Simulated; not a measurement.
# H_i (bond centre, by S) (+1) in a 56-atom cell of MgSc2S4 (Fd-3m), part 2 of 2

Wanted: the geometry of H_i (bond centre, by S) at charge +1 in MgSc2S4 (Fd-3m), and the states that it brings. We take a cell of 56 host atoms with 1 H put in.

Plane-wave PAW DFT, PBEsol; relaxation and single points of a defect supercell at fixed charge in a uniform background.

So far: Set-up; Relaxing the atoms, PBEsol.

## (3) Levels and charges at this geometry

Level of this step: plane-wave PAW DFT, PBEsol; single point of a charged defect supercell on the structure relaxed with PBEsol.

Defect states can disperse in a cell of this size, so the energy is taken again at a 2×2×2 shifted mesh, on the relaxed structure. This run also reports how far each state near the gap is spread.

The sampling is now a 2×2×2 shifted mesh.

Input file qp1.point/input.yaml:

```yaml
crystal:
  checkpoint: "../qp1.relax.run"
  host: checkpoint
total_charge: 1
basis:
  ecutwfc: 420
  xc_grid: 2
hamiltonian:
  xc: pbesol
kpoints:
  mp_grid: { grid: [2, 2, 2], shift: [0.5, 0.5, 0.5] }
scf:
  occupations: { method: fermi_dirac, width: 0.01 }
  max_iter: 60
output:
  forces: true
  eigenvalues: true
  charged_corrections:
    epsilon: 6.61
    static_epsilon: 15.67
    defect_position: [0.316325, 0.683675, 0.683675]
  eigenstates: { localisation: true }
  populations: true
  band_densities: [{ bands: [v1, v1] }, { bands: [c1, c1] }]
  write_density: true
  write_potential: true
  volumetric_format: npy
checkpoint:
  read: "../qp1.relax.run"
  write: "../qp1.point.run"
  compress: false
  write_wavefunctions: false
  write_every: 100000
```

Command:

```
$ dft run input.yaml --threads 4 --pin off --max-ram 7536MiB --backend cpu --events-out ev --progress --plain --runs-dir out
```

Numbers of over 12 decimals in the logs are rounded to 6 here.

Log:

```text
[...]
crystal.checkpoint: the structure is that of <dir>, a `relax` run, at its step 13: its result, under pbesol at a charge of 1 e; 57 atoms read, 0 with a starting moment; crystal.structure_sha256 for this input is
[...]
Crystal: 57 atoms, lattice volume = 1184.527 Å³
Basis set: ecut = 420 eV, 23031 PW (Γ), exchange–correlation on 144×144×144 points (8 copies of the dense FFT grid, shifted against one another)
Bands: 281, of which v1, the nominal top of the filled ones, is band 224 counted from 1 (223 counted from 0)
Symmetry: 1 space group operations
[...]
k-points: 4 of 8 (time reversal used)
[...]
Stability of the state it starts from, as read at its close in the unpolarized treatment: not read negative (Ritz values of 1 − χ₀K, real part plus size of imaginary part, from 1.1 to 1.5, by its mixing steps under no symmetry)
[...]
iter 1 solved again at ethr=1.29e-6 eV; its pass at ethr=3.10e-3 eV (dr2=5.80e-3 eV) is discarded
[...]
SCF iter   7: F=-77519.063874 eV  HF=-77519.063874 eV  |F-HF|=5.44e-9  |Δ(HF+E_count)|=   3.18e-8  Δρ=1.03e-6  dr2=2.37e-8  ethr=2.23e-11  ⟨swp⟩=8.0  Hψ=6154  notcnv=0
SCF 1 converged in 7 iterations: F = -77519.063874 eV  dr2 = 2.37e-8
[...]
SCF converged after 7 iterations
Free energy (F): -77519.063874 eV
[...]
Internal energy: -77519.063874 eV  (E = F + TS)
E sigma→0 (E₀):  -77519.063874 eV
Fermi energy:    6.774120 eV
[...]
--- Forces (eV/Å), atoms counted from 1 ---
  atom   1  Mg     0.00001440    -0.00335613    -0.00340634
  atom   2  Mg    -0.00045872    -0.00190693    -0.00195300
  [... 3 atoms left out ...]
  atom   6  Mg     0.00827974    -0.00296812    -0.00083531
  [... 5 atoms left out ...]
  atom  12  Sc     0.02131986     0.00312645     0.00434371
  atom  13  Sc    -0.00218987     0.00151188    -0.00485784
  [... 4 atoms left out ...]
  atom  18  Sc    -0.00252416    -0.00558531     0.00311565
  [... 7 atoms left out ...]
  atom  26  S      0.00440512     0.00528067     0.00498320
  [... 11 atoms left out ...]
  atom  38  S     -0.00019839     0.00753595     0.00232344
  [... 3 atoms left out ...]
  atom  42  S      0.00434253     0.00576968     0.00625165
  [... 5 atoms left out ...]
  atom  48  S     -0.00594097    -0.00718117    -0.00209372
  [... 5 atoms left out ...]
  atom  54  S      0.00024656     0.00182219     0.00505478
  [... 2 atoms left out ...]
  atom  57  H     -0.01899354    -0.00380159    -0.00310608
  max |Σ_I F_I| component: 1.13e-5 eV/Å
--- Charged-cell corrections in eV (Makov–Payne, q = +1.000 e, ε = 6.610 of the electrons, 15.670 with the ions) ---
[...]
E_corr1          = +0.292086  (monopole, q²α_M/2εL)
  F Makov-Payne    = n/a  (the rows are of the electrons' constant alone; dft place-levels tells what screens the charge)
[...]
--- Band table (eV) ---
[...]
[... further k-points left out ...]
--- Löwdin populations: 57 sites ---
  site symbol       q [e]
     0     Mg      8.5590
     1     Mg      8.5509
  [... 3 atoms left out ...]
     5     Mg      8.5421
  [... 5 atoms left out ...]
    11     Sc     10.1637
    12     Sc     10.1653
  [... 4 atoms left out ...]
    17     Sc     10.1654
  [... 7 atoms left out ...]
    25      S      6.3013
  [... 11 atoms left out ...]
    37      S      6.6589
  [... 3 atoms left out ...]
    41      S      6.6608
  [... 5 atoms left out ...]
    47      S      6.6864
  [... 5 atoms left out ...]
    53      S      6.6590
  [... 2 atoms left out ...]
    56      H      0.8475
  spilling = 0.005071 (of n_electrons = 448.000000)
--- Band densities, each state counted as filled ---
  window                                       electrons  max residual (eV)  cut levels
  bands: [v1, v1]                               2.000000             2.6e-9           1
  bands: [c1, c1]                               2.000000             2.2e-4           0
```

It took 1.7 min on 4 threads of Arm Neoverse V1, shared host; peak memory 5.3 GiB; 6.9 min of CPU time.

Under PBEsol at a 2×2×2 shifted mesh the largest force component on this structure is 0.02 eV/Å.

States next to the filling edge at the first k-point, on the run's own zero (eigenstates.tsv). The participation number counts the atoms that a state is spread over, of 57; bands count from 0.

| spin | band | energy (eV) | occupation | participation | largest share on | share |
| --- | --- | --- | --- | --- | --- | --- |
| both | 218 | 5.260 | 2.00 | 24.7 | S25 | 0.11 |
| both | 219 | 5.457 | 2.00 | 32.0 | S31 | 0.07 |
| both | 220 | 5.492 | 2.00 | 30.6 | S41 | 0.06 |
| both | 221 | 5.543 | 2.00 | 31.6 | S42 | 0.07 |
| both | 222 | 5.773 | 2.00 | 35.7 | S31 | 0.05 |
| both | 223 | 5.799 | 2.00 | 37.1 | S31 | 0.04 |
| both | 224 | 7.765 | 0.00 | 38.0 | Sc12 | 0.05 |
| both | 225 | 7.881 | 0.00 | 25.7 | Sc24 | 0.09 |
| both | 226 | 7.895 | 0.00 | 28.8 | Sc22 | 0.06 |
| both | 227 | 8.053 | 0.00 | 30.6 | Sc18 | 0.06 |
| both | 228 | 8.072 | 0.00 | 26.4 | Sc23 | 0.08 |

Under PBEsol at the first k-point of a 2×2×2 shifted mesh, the highest filled state is spread over 37 of 57 atoms, and the lowest empty one, 1.97 eV above it, is spread over 38 of 57 atoms.

Löwdin populations of the atoms near the centre, and their excess over far atoms of the same element, which can also hold differences between inequivalent host sites (the log counts sites from 0):

```csv
atom,distance from the centre (Å),electrons,excess
H57,0.12,0.848,-
S26,1.32,6.301,-0.404
Mg6,2.96,8.542,-0.013
S42,2.98,6.661,-0.044
S54,3.00,6.659,-0.046
S38,3.00,6.659,-0.046
Sc12,3.49,10.164,-0.007
Sc18,3.49,10.165,-0.005
```

Smooth density of the highest filled band in the ac plane at fractional y = 0.684, through the centre, with atoms of H within 0.45 Å of it.

Ten even steps from '_' (0.00 × 1e-2 Å⁻³) to '@' (1.50 × 1e-2 Å⁻³), each cell a mean:
```
________....__________________________....__________________
________::::..______________________..--==--..______________
__....::====::____________________..::==**==..______________
__..--++++==::__________________..==**##**--..______________
__..::----::..__________________..--**++--..________________
__________________________________..::::..__________________
____________________________________________________..::..__
________________________......______________________--++==..
______________________::====::________________..::==##@@**::
__________________..::==**==::________________::==%%@@%%==..
__________________..::====::..________________..::====--..__
____________________......________________________....______
__________..__________________________....__________________
________::--::..____________________..----..________________
__..::::==**==::________________..--==++==::________________
__::++####**--..______________..::==**++==::________________
__..==**++--..__________________..::----::..________________
____..::....________________________..______________________
______________________..::..________________________________
______________________--++--..______________________..::--..
..______________..::--##@@++::____________________..--****--
..______________::==##@@%%==..__________________::==%%@@##--
________________..::==++--..____________________::==****==::
____________________....__________________________..::::..__
```
Columns run along a (10.6 Å), rows up along c (10.6 Å). Atoms in or near the plane, at fractional coordinates: H at (0.32, 0.69).

Smooth density of the lowest empty band in the ac plane at fractional y = 0.684, through the centre, with atoms of H within 0.45 Å of it.

Ten steps, logarithmic in the rise over the least value, from '0' (0.00 × 1e-2 Å⁻³) to '9' (2.30 × 1e-2 Å⁻³), each cell a mean:
```
233443211000000000022233455432
334321100000000001234322346764
543345432211000012343223566776
532466654332000023433346898576
421466655542100123324556786255
210345566664101333235666653133
200234567885113454257766532333
100123457985244566489875323442
000112234553455568789853234431
000000000135554446874212334310
000000012355532124666433332100
000000123454321012455432210000
000012234565421123443211000000
001233334678642234321000000000
012343222368865443234432211000
124433345898565431366654332100
133323557898255420466655442100
232135566775133210355544443100
332257666542232100244445554201
443489764322332100234445565312
456599742234421000123344555323
357764222444310000011112333222
246776433333100000000000112222
234565432211000000000112333321
```
Columns run along a (10.6 Å), rows up along c (10.6 Å). Atoms in or near the plane, at fractional coordinates: H at (0.32, 0.69).

Electrostatic potential energy in the ac plane at fractional y = 0.684, through the centre, with atoms of H within 0.45 Å of it. With pseudopotentials it is smooth inside the atoms' cores, unlike the true potential.

Ten even steps from '_' (-23 eV) to '@' (12 eV), each cell a mean:
```
@@@@@@%%%%@@@@@@@@@@@@@@@@@@@@@@@@@@@@%%@@@@@@@@%%######%%@@
@@%%##****##@@@@@@@@@@@@@@@@@@@@@@%%++==**%%@@%%##++--==**%%
%%%%++::--**%%@@@@@@@@@@@@@@@@@@%%++____..**%%%%++::__..==##
%%%%**====##%%@@@@@@@@@@@@@@@@@@%%++____..**%%%%**--..::++##
@@@@%%%%%%%%@@@@@@@@@@@@@@@@@@@@@@%%++==**%%%%%%##**++**##%%
@@@@@@@@@@@@@@@@@@%%%%@@@@@@@@@@@@@@%%%%%%@@@@@@%%%%%%%%%%@@
@@@@@@@@@@@@@@@@%%--==##@@@@@@@@@@%%######%%@@@@%%%%##%%%%@@
@@@@@@@@@@@@@@@@##....++##%%@@@@%%**----==**%%%%##--::==##@@
@@@@@@@@@@@@@@@@%%**++----**%%%%##==____..++##%%++______++%%
@@@@@@@@@@@@@@@@@@%%**----**%%%%##==..__::++%%%%**::..::**@@
@@@@@@@@@@@@@@@@@@@@%%####%%@@@@%%##++++**##%%@@%%######%%@@
@@@@@@@@@@@@@@@@@@@@@@%%%%@@@@@@@@%%%%%%%%@@@@@@@@@@@@@@@@@@
@@@@@@@@@@@@@@@@@@%%%%##%%%%@@@@@@%%%%%%%%@@@@@@@@@@@@@@@@@@
@@@@%%**++##%%@@%%**++==++##%%@@%%**==++##@@@@@@@@@@@@@@@@@@
@@%%++____::**%%##==..__..++##%%##==..::**%%@@@@@@@@@@@@@@@@
@@%%==____..**%%##==..__..==##%%%%**====##%%%%%%%%@@@@@@@@@@
@@@@##==--++%%%%%%**==--==**%%@@@@%%%%####**++**##%%@@@@@@@@
@@@@%%%%%%%%@@@@@@%%######%%@@@@@@@@@@%%##++::--**%%@@@@@@@@
@@@@%%####%%%%@@@@%%%%##%%@@@@@@@@@@@@%%##++--==**%%%%@@@@@@
%%##**====++##%%%%**--::++%%@@@@@@@@@@@@%%##########**##%%@@
%%**--..__--**%%%%==____..**@@@@@@@@@@@@@@%%%%%%##==..::**%%
%%##==....--**%%%%++..__::##@@@@@@@@@@@@@@@@@@@@%%==..::**%%
@@%%**++++**%%%%@@%%##**##%%@@@@@@@@@@@@@@@@@@@@@@##****%%@@
@@@@%%%%%%%%@@@@@@@@@@@@@@@@@@@@@@@@@@@@@@@@@@@@@@%%%%%%@@@@
```
Columns run along a (10.6 Å; values clipped at the 3rd and 97th percentile), rows up along c (10.6 Å). Atoms in or near the plane, at fractional coordinates: H at (0.32, 0.69).

## (4) A variation

A result that moves with a numerical setting isn't converged in it, so settings are changed against the first run's last step.

Input file qp1.try0/input.yaml:

```yaml
crystal:
  lattice:
    - [10.58071308, 0.0, 0.0]
    - [0.0, 10.58071308, 0.0]
    - [0.0, 0.0, 10.58071308]
  atoms:
    - { symbol: Mg, position: [-0.01287435, 0.01189876, 0.0120147] }
    - { symbol: Mg, position: [0.00543733, 0.49846614, 0.49858404] }
[... 3 atom lines left out ...]
    - { symbol: Mg, position: [0.15331659, 0.84451806, 0.84457841] }
[... 5 atom lines left out ...]
    - { symbol: Sc, position: [0.63526922, 0.62466008, 0.62474225] }
    - { symbol: Sc, position: [0.37405988, 0.36403461, 0.62638115] }
[... 4 atom lines left out ...]
    - { symbol: Sc, position: [0.37407945, 0.62627105, 0.36412726] }
[... 7 atom lines left out ...]
    - { symbol: S, position: [0.38851233, 0.61155759, 0.61164633] }
[... 3 atom lines left out ...]
    - { symbol: S, position: [0.36642853, 0.86639743, 0.36107973] }
[... 7 atom lines left out ...]
    - { symbol: S, position: [0.12194082, 0.61270518, 0.87744638] }
[... 3 atom lines left out ...]
    - { symbol: S, position: [0.38563975, 0.87678865, 0.87689856] }
[... 5 atom lines left out ...]
    - { symbol: S, position: [0.6381371, 0.86561543, 0.63267255] }
[... 3 atom lines left out ...]
    - { symbol: S, position: [0.63814771, 0.63256891, 0.8657101] }
[... 1 atom line left out ...]
    - { symbol: S, position: [0.12191858, 0.87734671, 0.61283116] }
[... 2 atom lines left out ...]
    - { symbol: H, position: [0.32307762, 0.68996912, 0.68986724] }
  host:
    repeats: [1, 1, 1]
    atoms:
      - { symbol: Mg, position: [0.0, 0.0, 0.0] }
      - { symbol: Mg, position: [0.0, 0.5, 0.5] }
      # ... 54 more atoms of the perfect host
total_charge: 1
basis:
  ecutwfc: "18.4 Ry"
  xc_grid: 2
  ecutrho_ratio: 4
hamiltonian:
  xc: pbesol
kpoints:
  mp_grid: { grid: [1, 1, 1], shift: [0.25, 0.25, 0.25] }
scf:
  occupations: { method: fixed }
  max_iter: 60
output:
  forces: true
  eigenvalues: true
  charged_corrections:
    epsilon: 6.61
    static_epsilon: 15.67
    defect_position: [0.316325, 0.683675, 0.683675]
```

Log:

```text
[...]
Warning: basis.ecutwfc = 250.344753 eV is below the records' recommended 420 eV, and the density's cutoff is lower with it unless basis.ecutrho_ratio is high enough to keep the records' density cutoff: compare with a run at a higher cutoff
Warning: basis.ecutrho_ratio = 4 (ecutrho = 1001.379014 eV) is below the records' recommended 1680 eV
[...]
Crystal: 57 atoms, lattice volume = 1184.527 Å³
Basis set: ecut = 250.344753 eV, 10779 PW (Γ), exchange–correlation on 120×120×120 points (8 copies of the dense FFT grid, shifted against one another)
Bands: 281, of which v1, the nominal top of the filled ones, is band 224 counted from 1 (223 counted from 0)
Symmetry: 1 space group operations
[...]
k-points: 1
[...]
SCF iter   1: F=—  HF=-77510.352936 eV  |F-HF|=—  |Δ(HF+E_count)|=         —  Δρ=7.72e-3  dr2=7.83e-1  ethr=1.77e-3  ⟨swp⟩=5.0  Hψ=921  notcnv=0  defer=54
[...]
SCF iter   3: F=—  HF=-77510.118990 eV  |F-HF|=—  |Δ(HF+E_count)|=   2.52e-2  Δρ=8.53e-4  dr2=8.76e-3  ethr=1.96e-5  ⟨swp⟩=2.0  Hψ=449  notcnv=0  defer=33
automatic band count: iteration 3 solves 260 bands in place of 281: the levels show a gap, and the empty bands left out lie too high to hold charge; the band table lists the bands solved (type scf.n_extra_bands for more)
SCF iter   4: F=—  HF=-77510.118135 eV  |F-HF|=—  |Δ(HF+E_count)|=   8.55e-4  Δρ=2.76e-4  dr2=8.16e-4  ethr=1.96e-6  ⟨swp⟩=2.0  Hψ=328  notcnv=0  defer=34
[...]
SCF iter   9: F=-77510.117897 eV  HF=-77510.117897 eV  |F-HF|=5.31e-9  |Δ(HF+E_count)|=   3.66e-8  Δρ=6.84e-7  dr2=1.10e-8  ethr=2.23e-11  ⟨swp⟩=13.0  Hψ=1116  notcnv=0
SCF 1 converged in 9 iterations: F = -77510.117897 eV  dr2 = 1.10e-8
[...]
SCF converged after 9 iterations
Free energy (F): -77510.117897 eV
[...]
Internal energy: -77510.117897 eV  (E = F + TS)
E sigma→0 (E₀):  -77510.117897 eV
Fermi energy:    5.799083 eV
[...]
--- Forces (eV/Å), atoms counted from 1 ---
  atom   1  Mg     0.00507308    -0.00225480    -0.00230887
  atom   2  Mg     0.00340384     0.00006420     0.00002311
  [... 3 atoms left out ...]
  atom   6  Mg    -0.00189419     0.00084373     0.00299800
  [... 5 atoms left out ...]
  atom  12  Sc    -0.01613723    -0.00945486    -0.00818301
  atom  13  Sc     0.00724517     0.01212742    -0.00573550
  [... 4 atoms left out ...]
  atom  18  Sc     0.00690986    -0.00645449     0.01370654
  [... 7 atoms left out ...]
  atom  26  S      0.04027027    -0.05584473    -0.05598310
  [... 11 atoms left out ...]
  atom  38  S      0.01073025     0.00971376    -0.01108531
  [... 3 atoms left out ...]
  atom  42  S     -0.00848288    -0.01429869    -0.01381392
  [... 5 atoms left out ...]
  atom  48  S     -0.01016800     0.01443533    -0.01326443
  [... 5 atoms left out ...]
  atom  54  S      0.01116327    -0.01159402     0.00717145
  [... 2 atoms left out ...]
  atom  57  H     -0.06266157     0.07065138     0.07125167
  max |Σ_I F_I| component: 6.98e-6 eV/Å
[...]
E_corr1          = +0.292086  (monopole, q²α_M/2εL)
[...]
--- Band table (eV) ---
[...]
```

It took 12 s on 4 threads; peak memory 1.1 GiB.

The run converged with other settings, drawn as a test and not checked for convergence; the results below rest on the first set.

What was changed: basis.ecutrho_ratio = 4 and basis.ecutwfc = "18.4 Ry" (was 420).

Its energy stands 8.953 eV above that of the sound run.

From the caveats of place-levels on the PBEsol run of this state at a 2×2×2 shifted mesh, each cut to its opening words:

- charge +1: it parts from the run at its places by a charge that spreads by about 3.8 Å along one vector (1.8 Å or more is wide), by its potential at epsilon 6.61, taken [...]
- charge +1: its alignment with the host at atomic sites is doubtful: the mean over the far sites moves by -0.0807 eV from their farther parts to their nearer, more than [...]
- charge +1: the far atoms show a dipole or second moment of the defect's charge, for which the correction takes or leaves out 0.054 eV: further moments aren't read, and [...]

## (5) What came out

```yaml
charge: +1
total_moment: none, the run has no spin polarisation
energy_gained_in_the_first_finished_relaxation_of_this_state_as_set_up: 5.44 eV, from the start as set up
largest_displacement_from_the_places_given_at_the_start: 1.74 Å
neighbours_of_h57: S 1.36, S 2.87, Mg 2.93, S 3.02, S 3.02, Sc 3.44 Å
highest_filled_state_at_the_first_k_point: spread over 37 of 57 atoms
lowest_empty_state_at_the_first_k_point: 1.97 eV above it, spread over 38 of 57 atoms
```

**Reading.** At charge +1 the cell relaxes by 5.44 eV from its start (a figure that depends in part on that start) in its first finished relaxation; after the last one (PBEsol) atoms stand up to 1.74 Å from the places given at the start; at the first k-point the highest filled state is spread over 37 of 57 atoms and the lowest empty one lies 1.97 eV above it. place-levels (PBEsol) holds charge +1 at 0 μB, and puts (+1/0) at 1.48 eV (with band filling) (no change of the lowest state) above the valence top, with a gap of 1.46 eV. The energy fell by 5.439 eV from the randomly displaced start; against the sites as typed, Mg6 ends farthest off, by 1.74 Å, once the mean shift is taken out. Against a neutral run at the same places, place-levels reads the difference in charge as wide (3.82 Å where it is widest against the cell, wide from 1.83 Å); the carrier so read can be that of either run. What this leaves open: PBEsol makes the gap too small and tends to spread out bound carriers.

[Logs are printed without paths, hosts, clocks, repeated set-up lines and the standing remarks that a program may print on its own settings, such as how far it seeks lower states.]

[Hosts, paths, dates, database ids (printed as entryN), source tags and the programs' standing remarks are cut or masked in the printed files.]

[A defect's name tells the site on which it was built; relaxed atoms can leave that site.]

[For some hosts the program warned that the k-mesh of the response run may be too coarse for force constants and the static dielectric constant; such warnings are not shown here.]
